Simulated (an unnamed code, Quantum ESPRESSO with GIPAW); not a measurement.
# Shieldings and field gradients in SrLiAlF6, part 2 of 2

What would the 19F NMR spectrum of SrLiAlF6 look like, and which site gives which line?

Quantum ESPRESSO with GIPAW; PBEsol.

So far. Step 3 (Shieldings): An axis of order three or more runs through Sr, Al and Li, so two principal values coincide and the skew is ±1. In this run the largest span is that of F (site symmetry 1), with principal values 252.1, 260.0 and 359.1 ppm.

**4. Field gradients**

Level of this step: DFT, PBEsol, plane-wave PAW, default files, scalar-relativistic, field gradients (unnamed code).

7Li, 27Al and 87Sr have a quadrupole moment, which couples to the field gradient and broadens the lines. The gradient is a property of the ground-state density and needs no response; it is taken from a second code that counts the whole PAW charge. C_Q = eQV_zz/h, with Q = -0.0401 barn for 7Li, 0.1466 barn for 27Al, 0.305 barn for 87Sr.

This step: DFT, PBEsol, plane-wave PAW, default files (PAW set soft_2), scalar-relativistic, field gradients (unnamed code), on the same atoms.

The input, input.yaml:

```yaml
crystal:
  lattice:
    - [5.0403757914, 0.0, 0.0]
    - [-2.5201878957, 4.36509348, 0.0]
    - [0.0, 0.0, 10.24660224]
  atoms:
    - { symbol: Sr, position: [0.0, 0.0, 0.5] }
    - { symbol: Sr, position: [0.0, 0.0, 0.0] }
    - { symbol: Al, position: [0.33333333, 0.66666667, 0.75] }
    - { symbol: Al, position: [0.66666667, 0.33333333, 0.25] }
    - { symbol: F, position: [0.357302888, 0.3842160431, 0.8518946743] }
    - { symbol: F, position: [0.6157839569, 0.9730868349, 0.8518946743] }
    - { symbol: F, position: [0.3842160431, 0.357302888, 0.3518946743] }
    - { symbol: F, position: [0.0269131651, 0.642697112, 0.8518946743] }
    - { symbol: F, position: [0.642697112, 0.0269131651, 0.3518946743] }
    - { symbol: F, position: [0.642697112, 0.6157839569, 0.1481053257] }
    - { symbol: F, position: [0.9730868349, 0.357302888, 0.1481053257] }
    - { symbol: F, position: [0.9730868349, 0.6157839569, 0.3518946743] }
    - { symbol: F, position: [0.0269131651, 0.3842160431, 0.6481053257] }
    - { symbol: F, position: [0.357302888, 0.9730868349, 0.6481053257] }
    - { symbol: F, position: [0.6157839569, 0.642697112, 0.6481053257] }
    - { symbol: F, position: [0.3842160431, 0.0269131651, 0.1481053257] }
    - { symbol: Li, position: [0.66666667, 0.33333333, 0.75] }
    - { symbol: Li, position: [0.33333333, 0.66666667, 0.25] }
kpoints:
  mp_grid: { grid: [4, 4, 2] }
scf:
  occupations: { method: fixed }
hamiltonian:
  xc: pbesol
  pseudopotentials: { kind: paw, frozen_core: stored }
output:
  forces: false
  stress: false
  efg: { quadrupole_moments_barn: { Sr: 0.305, Al: 0.1466, Li: -0.0401 } }
```

On the command line:

```console
dft run input.yaml --threads 4 --pin off --max-ram 16384MiB --backend cpu --events-out ev --progress --plain --runs-dir out
```

What it wrote:

```text
[... set-up, SCF cycles and energies left out ...]
--- PAW observables at the nuclei: V_zz in 10²¹ V/m², potentials from the cell's mean, atoms counted from 1 ---
  atom   1  Sr V_zz =    -4.075033   η = 0.0000   by run symmetry: allowed   C_q = -30.0528 MHz
  atom   2  Sr V_zz =    -4.075033   η = 0.0000   by run symmetry: allowed   C_q = -30.0528 MHz
  atom   3  Al V_zz =    +0.043811   η = 0.0000   by run symmetry: allowed   C_q = +0.1553 MHz
  atom   4  Al V_zz =    +0.043811   η = 0.0000   by run symmetry: allowed   C_q = +0.1553 MHz
  atom   5  F  V_zz =    +6.057121   η = 0.3274   by run symmetry: allowed
  atom   6  F  V_zz =    +6.057121   η = 0.3274   by run symmetry: allowed
  atom   7  F  V_zz =    +6.057121   η = 0.3274   by run symmetry: allowed
  atom   8  F  V_zz =    +6.057121   η = 0.3274   by run symmetry: allowed
  atom   9  F  V_zz =    +6.057121   η = 0.3274   by run symmetry: allowed
  atom  10  F  V_zz =    +6.057121   η = 0.3274   by run symmetry: allowed
  atom  11  F  V_zz =    +6.057121   η = 0.3274   by run symmetry: allowed
  atom  12  F  V_zz =    +6.057121   η = 0.3274   by run symmetry: allowed
  atom  13  F  V_zz =    +6.057121   η = 0.3274   by run symmetry: allowed
  atom  14  F  V_zz =    +6.057121   η = 0.3274   by run symmetry: allowed
  atom  15  F  V_zz =    +6.057121   η = 0.3274   by run symmetry: allowed
  atom  16  F  V_zz =    +6.057121   η = 0.3274   by run symmetry: allowed
  atom  17  Li V_zz =    +0.003447   η = 0.0000   by run symmetry: allowed   C_q = -0.0033 MHz
  atom  18  Li V_zz =    +0.003447   η = 0.0000   by run symmetry: allowed   C_q = -0.0033 MHz
[the lines on potentials at the nuclei are left out]
```

It took 2.8 s on 4 threads of Arm Neoverse V1, shared host; peak memory 0.74 GiB.

Among nuclei of half-integer spin the second-order effect is largest for 87Sr on Sr (spin 9/2, C_Q -30.05 MHz): at 9.4 T it moves the centre of gravity of the MAS line by -4143 ppm from δ_iso, and by a quarter of that at twice the field, by δ_Q = −(3/40)(C_Q/ν0)²(1 + η²/3)[I(I+1) − 3/4]/[I²(2I−1)²] × 10⁶ ppm with ν0 = 17.4 MHz. A line so broad is out of reach of MAS and is recorded static.

**5. Sites, surroundings and shifts**

Spectra are read against a reference compound, and shifts rise as shieldings fall. A slope other than one corrects for the functional's tendency to overstate or understate differences of shielding. For ¹H and ⁷Li, with little paramagnetic shielding, slope and scatter come mostly from geometry, vibration and the shape term.

To turn shieldings into shifts, lines fitted to measured solids are used. 19F: δ = (90.6 − σ) / 1.258, zero at CFCl3, fitted to 14 measured values, from BaF2, BaLiF3, CdF2, InF3, K3YF6, KF, LiF, MgF2 and NaF and others, with a scatter of 7.1 ppm r.m.s. (CaF2, LaF3 and ScF3 fall off this line, as semilocal functionals put their cations' empty d or f shells too low, and are left out), on σ without the shape term; 7Li: δ = (87.45 − σ), zero at aqueous Li+, fitted to 8 measured values, from Li2CO3, Li2O, Li2S, Li2Si2O5, LiBr, LiCl, LiF and LiPF6, with a scatter of 0.96 ppm r.m.s., with σ taken with the shape term of a sphere (7.6 ppm here). Kinds of site that fitted badly were split off after the misses were seen, so the scatter is that of the points kept.

Covalently bonded atoms count as neighbours within 1.18 times the sum of their radii. Otherwise a cation's neighbours lie within 1.2 times its shortest bond (1.3 for large cations, each anion's radius taken off where they differ), and an anion's are the cations that count it.

```csv
site,atom no.,atoms in cell,surroundings,bonds (Å),δ_iso (ppm),C_Q (MHz),η_Q
Sr,1,2,SrF6,2.410,-,-30.1,0.00
Al,3,2,AlF6,1.818,-,0.16,0.00
F,5,12,bound to AlLiSr,1.82 to 2.41,-158.9,-,-
Li,17,2,LiF6,1.997,-1.15,-0.003,0.00
```

Simulated spectrum: 19F MAS at 62.5 kHz, 11.7 T (468.9 MHz), lines broadened by 2 ppm; rigid lattice, with dipolar and J couplings left out. Lines over 1.5 % of the strongest (ppm: area): -158.9: 1.00.

Simulated spectrum, 7Li fast MAS, 9.4 T (155.6 MHz), central transition to second order, lines broadened by 0.5 ppm; rigid lattice, with dipolar and J couplings and satellite transitions left out: a single narrow line at -1.15 ppm.

**6. What came out**

* 19F shift: -158.9 ppm
* 7Li shift: -1.15 ppm
* 27Al shielding without shape term: 540.7 ppm
* 27Al size of C_Q: 0.16 MHz
* 87Sr shielding without shape term: 3005 ppm
* 87Sr size of C_Q: 30.05 MHz

**Reading.** 19F has one site (bound to AlLiSr), with isotropic shift -158.9 ppm. 7Li has one site (LiF6), with isotropic shift -1.15 ppm. No sound run at another cutoff or mesh is at hand, so convergence rests on the f-sum rule and on experience with these files. The scalar-relativistic files are used with non-relativistic response operators, which weighs most on the heavy atoms' own shieldings. This build of gipaw.x prints that it is not audited and that its numbers are no references by themselves. It also reports spline_ps as false although the input sets it; why was not traced. The field gradients use PAW files made for PBE. Without spin-orbit coupling, gradients at and beside the heavy atoms are unsure. The sphere term behind these shifts is unreliable in hexagonal and trigonal cells, by up to a few ppm.

[Banner, clock, file and message-heading lines were taken out of the pw.x and gipaw.x logs.]

[Logs are printed without paths, hosts, clocks, repeated set-up lines and the standing remarks that a program may print on its own settings, such as how far it seeks lower states.]

[Hosts, paths, dates, database ids (printed as entryN), source tags and the programs' standing remarks are cut or masked in the printed files.]

[Where no reference line passes its bar on scatter, no shift is given, so a measured shift of this compound may stand uncompared.]

[This study's Quantum ESPRESSO runs used a patched development version (8.0dev).]
